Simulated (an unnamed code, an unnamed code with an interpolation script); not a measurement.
# ZnGeP2 (I-42d): what limits a Wannier interpolation of GW

Aim: vary the Wannier model and the GW settings for ZnGeP2 (I-42d) and see what the interpolated bands lose.

Main program and level: unnamed code; maximally localised Wannier functions, LDA, plane waves, PAW; PAW set soft_1.

The database entry behind the starting cell differs from later determinations by our own check (c about 0.5 % long), so it need not match the best structure at ambient conditions.

## 1. The structure

The structure is tetragonal, space group I-42d (No. 122). Conventional cell: a = 5.460 Å, b = 5.460 Å, c = 10.760 Å, α = 90.00°, β = 90.00°, γ = 90.00°. Nearest to Zn lie 4 P at 2.40 Å. Nearest to Ge lie 4 P at 2.31 Å. P has 2 Ge at 2.31 Å and 2 Zn at 2.40 Å nearest. Farther neighbours are not listed.

The cell and positions come from the Crystallography Open Database and are kept as given unless a step says otherwise.

## 2. Wannier model on 8×8×8

Localised functions give a small Hamiltonian that interpolates between mesh points at no cost.

input.yaml

```yaml
crystal:
  lattice:
    - [-2.73, 2.73, 5.38]
    - [2.73, -2.73, 5.38]
    - [2.73, 2.73, -5.38]
  atoms:
    - { symbol: Zn, position: [0.0, 0.0, 0.0] }
    - { symbol: Zn, position: [0.75, 0.25, 0.5] }
    - { symbol: Ge, position: [0.5, 0.5, 0.0] }
    - { symbol: Ge, position: [0.25, 0.75, 0.5] }
    - { symbol: P, position: [0.375, 0.389, 0.514] }
    - { symbol: P, position: [0.611, 0.125, 0.986] }
    - { symbol: P, position: [0.875, 0.861, 0.486] }
    - { symbol: P, position: [0.139, 0.625, 0.014] }
kpoints:
  mp_grid: { grid: [4, 4, 4] }
hamiltonian:
  xc: lda
  pseudopotentials: { kind: paw, paw: { folder: soft_1 }, xc_functional: pbe }
scf:
  occupations: { method: fixed }
  n_extra_bands: 85
output:
  wannier:
    kmesh: [8, 8, 8]
    projections:
      - { species: Ge, l: s, shell: 4 }
      - { species: Ge, l: p, shell: 4 }
      - { species: P, l: p, shell: 3 }
      - { species: Zn, l: s, shell: 4 }
      - { species: Zn, l: d, shell: 3 }
    minimise: true
    write_hr: true
    seedname: w
    conv_tol: 1.0e-06
    max_iter: 20000
    stability_check: false
    disentanglement:
      window: [-2.69, 15.8]
      frozen_window: [-2.69, 11.17]
      conv_tol: 1.0e-08
```

Started as:

```bash
$ dft run input.yaml --threads 3 --pin off --max-ram 92160MiB --backend cuda --events-out ev --progress --plain --runs-dir out --devices 1 --max-vram 13GiB
```

Numbers of over 12 decimals in the logs are rounded to 6 here.

Output:

```text
scf.n_extra_bands = 85 over 36 filled bands (N_el = 72.0): the run solves 121 bands
GPUs: using 1 of 1 available (devices: 1).
Engine: dft, x86_64-unknown-linux-gnu
Pseudopotentials: kind: paw
Pseudopotential: Zn, paw, valence charge 12, recommended cutoff 420 eV (normal), soft_1/Zn.paw
Pseudopotential: Ge, paw, valence charge 14, recommended cutoff 420 eV (normal), soft_1/Ge.paw
Pseudopotential: P, paw, valence charge 5, recommended cutoff 420 eV (normal), soft_1/P.paw
Functional definition: SPW92
  exchange = slater_x
  correlation = pw_c
device memory: the entry about to start is reckoned to put 4.7 GiB on a device that reports 37.8 GiB free (of which the cap on the GPU budget leaves the run 13.0 GiB)
GPU FFT provider: cuFFT
GPU libraries: cuBLAS 13.8.2, cuFFT 12.4.0, cuSOLVER 12.3.4
Crystal: 8 atoms, lattice volume = 160.386 Å³
Basis set: ecut = 420 eV, 3081 PW (Γ)
Bands: 121, of which v1, the nominal top of the filled ones, is band 36 counted from 1 (35 counted from 0)
Symmetry: 8 space group operations
Space group: I-42d (ITA 122), of the structure as read, at distance tolerance 5.4e-5 Å
k-points: 13 of 64 (time reversal used)
Non-local potential: Zn, projectors of the file, l = 0: 2, l = 1: 2, l = 2: 3, l = 3: 1
Non-local potential: Ge, projectors of the file, l = 0: 2, l = 1: 2, l = 2: 3, l = 3: 1
Non-local potential: P, projectors of the file, l = 0: 2, l = 1: 2, l = 2: 1
PAW form: soft (Blöchl's): semilocal exchange-correlation on the pseudo side does not see the compensation charge
PAW frozen core: Zn, regenerated for the run's functional, and the local potential with it (the file was generated under x = pbe(κ = 0.804, μ = 0.219515), c = pbe(β = 0.066725))
PAW frozen core: Ge, regenerated for the run's functional, and the local potential with it (the file was generated under x = pbe(κ = 0.804, μ = 0.219515), c = pbe(β = 0.066725))
PAW frozen core: P, regenerated for the run's functional, and the local potential with it (the file was generated under x = pbe(κ = 0.804, μ = 0.219515), c = pbe(β = 0.066725))
PAW one-centre angular grid: Zn, 590 points (default); XC on 64 Gauss nodes
PAW one-centre angular grid: Ge, 590 points (default); XC on 64 Gauss nodes
PAW one-centre angular grid: P, 110 points (default); XC on 64 Gauss nodes
Initial density: superposition of atomic densities (chi_scale 0.1, normalization cell, long waves kept (reshape's long-wave potential 0.03 eV rms))
Initial wavefunctions: pseudopotential atomic-orbital guess
GPU buffer pool allocated for 91125 grid points (all kernels)
GPU transforms: local potential and band sums: pruned to the plane-wave sphere, on 45×45×45
Functional: x = slater, c = lda
[...]
SCF iter   9: F=-17829.358299 eV  HF=-17829.358299 eV  |F-HF|=3.84e-9  |Δ(HF+E_count)|=   5.05e-8  Δρ=1.97e-6  dr2=4.81e-9  ethr=1.39e-10  ⟨swp⟩=13.9  Hψ=13685  notcnv=0
SCF 1 converged in 9 iterations: F = -17829.358299 eV  dr2 = 4.81e-9
[...]
device memory: the entry about to start is reckoned to put 5.8 GiB (of the 5.9 GiB reckoned in all, the device holds 0.1 GiB already) on a device that reports 43.2 GiB free (of which the cap on the GPU budget leaves the run 12.9 GiB)
NSCF: frozen V_eff on 13 k-points
[...]
device memory: the entry about to start is reckoned to put 4.4 GiB on a device that reports 44.4 GiB free (of which the cap on the GPU budget leaves the run 13.0 GiB)
NSCF: frozen V_eff on 62 k-points
the Wannier pass solved 62 of the 512 points of its mesh, and has the states at the others by symmetry: states obtained by the crystal's operations at points that were solved too leave a residual of 5.41e-13 eV (read by the count's bands and the next), within 8.33e-6 eV
SCF converged after 9 iterations
Free energy (F): -17829.358299 eV
Harris-Foulkes:  -17829.358299 eV  (|F-HF|=3.84e-9)
Internal energy: -17829.358299 eV  (E = F + TS)
E sigma→0 (E₀):  -17829.358299 eV
Fermi energy:    6.963715 eV
--- Per-component energies (eV) ---
  E_band       = -306.925638
  E_kinetic    = 757.053403
  E_local      = -9300.901230  (includes V_loc(G=0)·N_el)
  E_nonlocal   = 2218.951479
  E_hartree    = 3983.334227
  E_xc         = -587.027249
  E_vxc        = -479.633391  (∫ρ·V_xc dr)
  E_paw        = -9636.575260  (= ΣΔE_a)
  E_vpaw       = -1469.067669  (= ΣTr[D̂ρ^β])
  E_aug_tail   = -0.000492  (compensation charges beyond the density's cutoff)
  E_ewald      = -5271.593523
  E_core_change = 7.400346  (= ΣΔE_core)
  E_smearing   = -0.000000  (= −TS)
  E_closure    = -0.000000  (closes the sum)
  Σ components = -17829.358299   (vs F -17829.358299, Δ=0.00e0)
--- Band table (eV; the first three rows and the last of 13) ---
  k-point 0: bands = [... 32 lower, 4.5622, 6.9073, 6.9073, 6.9637, 8.2605, 8.3361, 8.6635, 10.1008, ... 81 higher]
  k-point 1: bands = [... 32 lower, 4.9224, 5.3273, 5.7310, 6.6842, 8.8707, 9.0844, 9.8418, 10.6647, ... 81 higher]
  k-point 2: bands = [... 32 lower, 5.8608, 5.8608, 6.2893, 6.2893, 8.2040, 8.2040, 9.9684, 9.9684, ... 81 higher]
  k-point 12: bands = [... 32 lower, 5.0716, 5.0716, 5.7517, 5.7517, 8.3070, 8.3070, 8.4517, 8.4517, ... 81 higher]
Wannier search: line search 1 of at most 20000: gauge-dependent spread (as the search counts it) 22.3850341 Å², largest recent change 2.2e0 Å² against conv_tol 1.0e-6 Å², 0 stops escaped
Wannier search: line search 100 of at most 20000: gauge-dependent spread (as the search counts it) 17.7077413 Å², largest recent change 1.9e-3 Å² against conv_tol 1.0e-6 Å², 0 stops escaped
Wannier search: line search 200 of at most 20000: gauge-dependent spread (as the search counts it) 17.6359504 Å², largest recent change 2.2e-4 Å² against conv_tol 1.0e-6 Å², 0 stops escaped
Wannier search: line search 300 of at most 20000: gauge-dependent spread (as the search counts it) 17.6280049 Å², largest recent change 2.3e-5 Å² against conv_tol 1.0e-6 Å², 0 stops escaped
Wannier search: line search 400 of at most 20000: gauge-dependent spread (as the search counts it) 17.6272569 Å², largest recent change 2.3e-6 Å² against conv_tol 1.0e-6 Å², 0 stops escaped
```

The job ended after 36 s (1 × NVIDIA H100 80GB HBM3 (shared by 6 runs) with 3 threads of AMD EPYC 7R13 (Zen 3), shared host; peak memory 2.3 GiB; 52 s of CPU time).

This step gave:

```
gauge-invariant spread     : 88.27 Å²
diagonal spread            : 0.3716 Å²
off-diagonal spread        : 17.26 Å²
total spread               : 105.9 Å²
least projectability       : 0.1249
localisation steps         : 436
disentanglement steps      : 170
r.m.s. interpolation error : 0.002802 eV
r.m.s. error near the gap  : 0.004544 eV
```

Near the gap the model misses directly solved bands by 4.5 meV r.m.s. and by 60 meV at most in the window tested. This tests the starting bands, not the corrections carried with them.

## 3. Wannier model on 4×4×4

input.yaml: that of step 2 with these lines changed.

```diff
@@ -24,3 +24,3 @@
   wannier:
-    kmesh: [8, 8, 8]
+    kmesh: [4, 4, 4]
     projections:
```

Output:

```text
[...]
GPUs: using 1 of 1 available (devices: 1).
[...]
GPU FFT provider: cuFFT
GPU libraries: cuBLAS 13.8.2, cuFFT 12.4.0, cuSOLVER 12.3.4
Crystal: 8 atoms, lattice volume = 160.386 Å³
Basis set: ecut = 420 eV, 3081 PW (Γ)
Bands: 121, of which v1, the nominal top of the filled ones, is band 36 counted from 1 (35 counted from 0)
Symmetry: 8 space group operations
[...]
k-points: 13 of 64 (time reversal used)
[...]
GPU buffer pool allocated for 91125 grid points (all kernels)
[...]
SCF iter   1: F=—  HF=-17830.149950 eV  |F-HF|=—  |Δ(HF+E_count)|=         —  Δρ=3.96e-2  dr2=2.67e0  ethr=3.10e-3  ⟨swp⟩=4.8  Hψ=5756  notcnv=0  defer=1069
[...]
SCF iter   9: F=-17829.358299 eV  HF=-17829.358299 eV  |F-HF|=3.84e-9  |Δ(HF+E_count)|=   5.05e-8  Δρ=1.97e-6  dr2=4.81e-9  ethr=1.39e-10  ⟨swp⟩=13.9  Hψ=13685  notcnv=0
SCF 1 converged in 9 iterations: F = -17829.358299 eV  dr2 = 4.81e-9
[...]
NSCF: frozen V_eff on 13 k-points
[...]
SCF converged after 9 iterations
Free energy (F): -17829.358299 eV
[...]
Internal energy: -17829.358299 eV  (E = F + TS)
E sigma→0 (E₀):  -17829.358299 eV
Fermi energy:    6.963715 eV
[...]
--- Band table (eV; the first three rows and the last of 13) ---
  k-point 0: bands = [... 32 lower, 4.5622, 6.9073, 6.9073, 6.9637, 8.2605, 8.3361, 8.6635, 10.1008, ... 81 higher]
  k-point 1: bands = [... 32 lower, 4.9224, 5.3273, 5.7310, 6.6842, 8.8707, 9.0844, 9.8418, 10.6647, ... 81 higher]
  k-point 2: bands = [... 32 lower, 5.8608, 5.8608, 6.2893, 6.2893, 8.2040, 8.2040, 9.9684, 9.9684, ... 81 higher]
  k-point 12: bands = [... 32 lower, 5.0716, 5.0716, 5.7517, 5.7517, 8.3070, 8.3070, 8.4517, 8.4517, ... 81 higher]
[...]
WARN: <dir> 100 periodic images of 100 elements of H(R) lie 4.88e-4 to 1.95e-3 Å beyond their element's nearest image, near the 9.77e-4 Å window within which an element is shared among its images; whether they share it moves the interpolated H(k) by 2.6e-2 eV (Frobenius norm, root mean square over the Brillouin zone); at the model's own mesh points H(k) does not change
```

Elapsed: 32 s, on 1 × NVIDIA H100 80GB HBM3 (shared by 6 runs) with 3 threads; peak memory 1.1 GiB.

Numbers from this step:

* gauge-invariant spread: 71.29 Å²
* diagonal spread: 0.1702 Å²
* off-diagonal spread: 14.53 Å²
* total spread: 85.99 Å²
* least projectability: 0.1249
* localisation steps: 1670
* disentanglement steps: 54
* r.m.s. interpolation error: 0.01995 eV
* r.m.s. error near the gap: 0.03128 eV

Near the gap the model misses directly solved bands by 31.3 meV r.m.s. and by 235 meV at most in the window tested. This tests the starting bands, not the corrections carried with them.

Frozen up to 4.21 eV; above it the model need not follow the bands. The electronic bands at the labelled points (eV, zero at the valence-band top; v1 is the highest filled band, c1 the lowest empty one):

```csv
point,v4,v3,v2,v1,c1,c2,c3,c4
Γ,-2.40,-0.06,-0.06,0.00,1.30,1.37,1.70,3.14
halfway,-2.04,-1.64,-1.23,-0.28,1.91,2.12,2.88,3.70
X,-1.10,-1.10,-0.67,-0.67,1.24,1.24,3.00,3.00
halfway,-1.10,-1.10,-0.86,-0.86,1.55,1.55,2.93,2.93
P,-1.09,-1.09,-1.02,-1.02,1.95,1.95,2.73,2.73
halfway,-1.78,-1.54,-1.20,-1.05,1.96,2.36,2.84,3.58
N,-2.34,-1.80,-1.55,-0.88,2.35,2.50,2.82,3.89
halfway,-2.31,-1.75,-0.82,-0.37,2.11,2.39,2.50,2.96
Γ,-2.40,-0.06,-0.06,0.00,1.30,1.37,1.70,3.14
halfway,-2.13,-1.51,-0.72,-0.72,1.49,1.99,2.15,2.54
M,-1.89,-1.89,-1.21,-1.21,1.34,1.34,1.49,1.49
halfway,-2.24,-1.59,-1.51,-1.04,1.23,1.79,1.98,2.01
S,-2.29,-2.03,-1.13,-0.77,1.46,2.46,2.68,2.94
jump to S0,-2.29,-2.03,-1.13,-0.77,1.46,2.46,2.68,2.94
halfway,-2.26,-1.63,-0.99,-0.72,2.00,2.90,2.94,3.15
Γ,-2.40,-0.06,-0.06,0.00,1.30,1.37,1.70,3.14
jump to X,-1.10,-1.10,-0.67,-0.67,1.24,1.24,3.00,3.00
halfway,-1.12,-1.12,-0.80,-0.80,1.33,1.33,3.19,3.19
R,-1.19,-1.19,-1.05,-1.05,1.60,1.60,3.43,3.43
jump to G,-1.19,-1.19,-1.05,-1.05,1.60,1.60,3.43,3.43
halfway,-1.70,-1.70,-1.32,-1.32,1.75,1.75,2.40,2.40
M,-1.89,-1.89,-1.21,-1.21,1.34,1.34,1.49,1.49
```

The same for Kohn-Sham, solved directly:

```csv
point,v4,v3,v2,v1,c1,c2,c3,c4
Γ,-2.40,-0.06,-0.06,0.00,1.30,1.37,1.70,3.14
X,-1.10,-1.10,-0.67,-0.67,1.24,1.24,3.00,3.00
P,-1.09,-1.09,-1.02,-1.02,1.95,1.95,2.73,2.73
N,-2.34,-1.80,-1.55,-0.88,2.35,2.50,2.82,3.89
Γ,-2.40,-0.06,-0.06,0.00,1.30,1.37,1.70,3.14
M,-1.89,-1.89,-1.21,-1.21,1.34,1.34,1.49,1.49
S,-2.26,-2.04,-1.12,-0.73,1.42,2.50,2.61,3.02
S0,-2.26,-2.04,-1.12,-0.73,1.42,2.50,2.61,3.02
Γ,-2.40,-0.06,-0.06,0.00,1.30,1.37,1.70,3.14
X,-1.10,-1.10,-0.67,-0.67,1.24,1.24,3.00,3.00
R,-1.21,-1.21,-1.02,-1.02,1.62,1.62,3.47,3.47
G,-1.21,-1.21,-1.02,-1.02,1.62,1.62,3.47,3.47
M,-1.89,-1.89,-1.21,-1.21,1.34,1.34,1.49,1.49
```

## 4. A faulty Wannier input

input.yaml: that of step 3 with these lines changed.

```diff
@@ -38,4 +38,4 @@
     disentanglement:
-      window: [-2.69, 15.8]
-      frozen_window: [-2.69, 11.17]
+      window: [-2.69, 8.17]
+      frozen_window: [-2.69, 7.97]
       conv_tol: 1.0e-08
```

Output:

```text
scf.n_extra_bands = 85 over 36 filled bands (N_el = 72.0): the run solves 121 bands
GPUs: using 1 of 1 available (devices: 1).
Engine: dft, x86_64-unknown-linux-gnu
Pseudopotentials: kind: paw
Pseudopotential: Zn, paw, valence charge 12, recommended cutoff 420 eV (normal), soft_1/Zn.paw
Pseudopotential: Ge, paw, valence charge 14, recommended cutoff 420 eV (normal), soft_1/Ge.paw
Pseudopotential: P, paw, valence charge 5, recommended cutoff 420 eV (normal), soft_1/P.paw
Functional definition: SPW92
  exchange = slater_x
  correlation = pw_c
device memory: the entry about to start is reckoned to put 4.7 GiB on a device that reports 32.3 GiB free (of which the cap on the GPU budget leaves the run 13.0 GiB)
GPU FFT provider: cuFFT
GPU libraries: cuBLAS 13.8.2, cuFFT 12.4.0, cuSOLVER 12.3.4
Crystal: 8 atoms, lattice volume = 160.386 Å³
Basis set: ecut = 420 eV, 3081 PW (Γ)
Bands: 121, of which v1, the nominal top of the filled ones, is band 36 counted from 1 (35 counted from 0)
Symmetry: 8 space group operations
Space group: I-42d (ITA 122), of the structure as read, at distance tolerance 5.4e-5 Å
k-points: 13 of 64 (time reversal used)
Non-local potential: Zn, projectors of the file, l = 0: 2, l = 1: 2, l = 2: 3, l = 3: 1
Non-local potential: Ge, projectors of the file, l = 0: 2, l = 1: 2, l = 2: 3, l = 3: 1
Non-local potential: P, projectors of the file, l = 0: 2, l = 1: 2, l = 2: 1
PAW form: soft (Blöchl's): semilocal exchange-correlation on the pseudo side does not see the compensation charge
[...]
NSCF: frozen V_eff on 13 k-points
[...]
device memory: the entry about to start is reckoned to put 4.0 GiB on a device that reports 30.1 GiB free (of which the cap on the GPU budget leaves the run 13.0 GiB)
NSCF: frozen V_eff on 16 k-points
the Wannier pass solved 16 of the 64 points of its mesh, and has the states at the others by symmetry: states obtained by the crystal's operations at points that were solved too leave a residual of 5.46e-13 eV (read by the count's bands and the next), within 8.33e-6 eV
SCF converged after 9 iterations
Free energy (F): -17829.358299 eV
Harris-Foulkes:  -17829.358299 eV  (|F-HF|=3.84e-9)
Internal energy: -17829.358299 eV  (E = F + TS)
E sigma→0 (E₀):  -17829.358299 eV
Fermi energy:    6.963715 eV
--- Per-component energies (eV) ---
  E_band       = -306.925638
  E_kinetic    = 757.053403
  E_local      = -9300.901230  (includes V_loc(G=0)·N_el)
  E_nonlocal   = 2218.951479
  E_hartree    = 3983.334227
  E_xc         = -587.027249
  E_vxc        = -479.633391  (∫ρ·V_xc dr)
  E_paw        = -9636.575260  (= ΣΔE_a)
  E_vpaw       = -1469.067669  (= ΣTr[D̂ρ^β])
  E_aug_tail   = -0.000492  (compensation charges beyond the density's cutoff)
  E_ewald      = -5271.593523
  E_core_change = 7.400346  (= ΣΔE_core)
  E_smearing   = -0.000000  (= −TS)
  E_closure    = -0.000000  (closes the sum)
  Σ components = -17829.358299   (vs F -17829.358299, Δ=0.00e0)
--- Band table (eV; the first three rows and the last of 13) ---
  k-point 0: bands = [... 32 lower, 4.5622, 6.9073, 6.9073, 6.9637, 8.2605, 8.3361, 8.6635, 10.1008, ... 81 higher]
  k-point 1: bands = [... 32 lower, 4.9224, 5.3273, 5.7310, 6.6842, 8.8707, 9.0844, 9.8418, 10.6647, ... 81 higher]
  k-point 2: bands = [... 32 lower, 5.8608, 5.8608, 6.2893, 6.2893, 8.2040, 8.2040, 9.9684, 9.9684, ... 81 higher]
  k-point 12: bands = [... 32 lower, 5.0716, 5.0716, 5.7517, 5.7517, 8.3070, 8.3070, 8.4517, 8.4517, ... 81 higher]
```

The job ended after 13 s (1 × NVIDIA H100 80GB HBM3 (shared by 6 runs) with 3 threads; peak memory 1.1 GiB).

The self-consistent loop converged; the step after it was not made. The program's words: output.wannier: at mesh point 0 (counted from 0) output.wannier.disentanglement.window holds 22 states for 32 functions, beside 0 of inner shells that are left out. Raise the window's top, and output.wannier.disentanglement.top_band where it is typed. No Wannier file is written

The fault put into this input: an outer window with too few states.

## 5. G0W0: 4×4×4 mesh, 669 empty bands, screening to 150 eV, PAW set soft_1 files

G0W0 replaces the xc potential by the self-energy, built once from these orbitals. Only a window of levels is corrected, while the sums run over the empty bands that the input names.

This step: G0W0 on LDA, plane waves, PAW; PAW set soft_1.

input.yaml, the sections that differ from step 4:

```yaml
scf:
  occupations: { method: fixed }
gw:
  n_empty_bands: 669
  ecut_chi: 150.0
  qp_bands: [v22, c8]
  screening: { model: contour_deformation }
# crystal, kpoints, hamiltonian: as in step 4
# output: removed
```

Output:

```text
GPUs: using 1 of 1 available (devices: 1).
[...]
GPU FFT provider: cuFFT
GPU libraries: cuBLAS 13.8.2, cuFFT 12.4.0, cuSOLVER 12.3.4
Crystal: 8 atoms, lattice volume = 160.386 Å³
Basis set: ecut = 420 eV, 3081 PW (Γ)
Bands: 44, of which v1, the nominal top of the filled ones, is band 36 counted from 1 (35 counted from 0)
Symmetry: 8 space group operations
[...]
k-points: 13 of 64 (time reversal used)
[...]
0    22      0.2130   -49.4666     9.7593   -38.5246  0.6697    -1.0291    -0.9698  root
[...]
12    41      9.3915    -7.6077    -4.1533   -12.0991  0.7750     9.7315     9.7296  root
    12    42      9.3915    -7.6077    -4.1533   -12.0991  0.7750     9.7315     9.7296  root
    12    43     10.5301    -8.1216    -4.5921   -13.0559  0.7571    10.8749    10.8722  root
    12    44     10.5301    -8.1216    -4.5921   -13.0559  0.7571    10.8749    10.8722  root
[key lines of the parts left out:]
SCF converged after 9 iterations
Free energy (F): -17829.358299 eV
Fermi energy:    6.963724 eV
```

Elapsed: 2.7 min, on 1 × NVIDIA H100 80GB HBM3 (shared by 6 runs) with 3 threads; peak memory 2.3 GiB; 4.6 min of CPU time.

The G0W0 gap on the mesh is 1.964 eV.

(Part 1 of 2 ends here.)

[Paths, hosts, dates, memory and timing lines, banners, echoed tables and standing remarks are left out of the program output.]

[Logs are printed without paths, hosts, clocks, repeated set-up lines and the standing remarks that a program may print on its own settings, such as how far it seeks lower states.]

[Runs of the session that timed out or met a known fault of the program may be left out.]

[Hosts, paths, dates, database ids (printed as entryN), source tags and the programs' standing remarks are cut or masked in the printed files.]
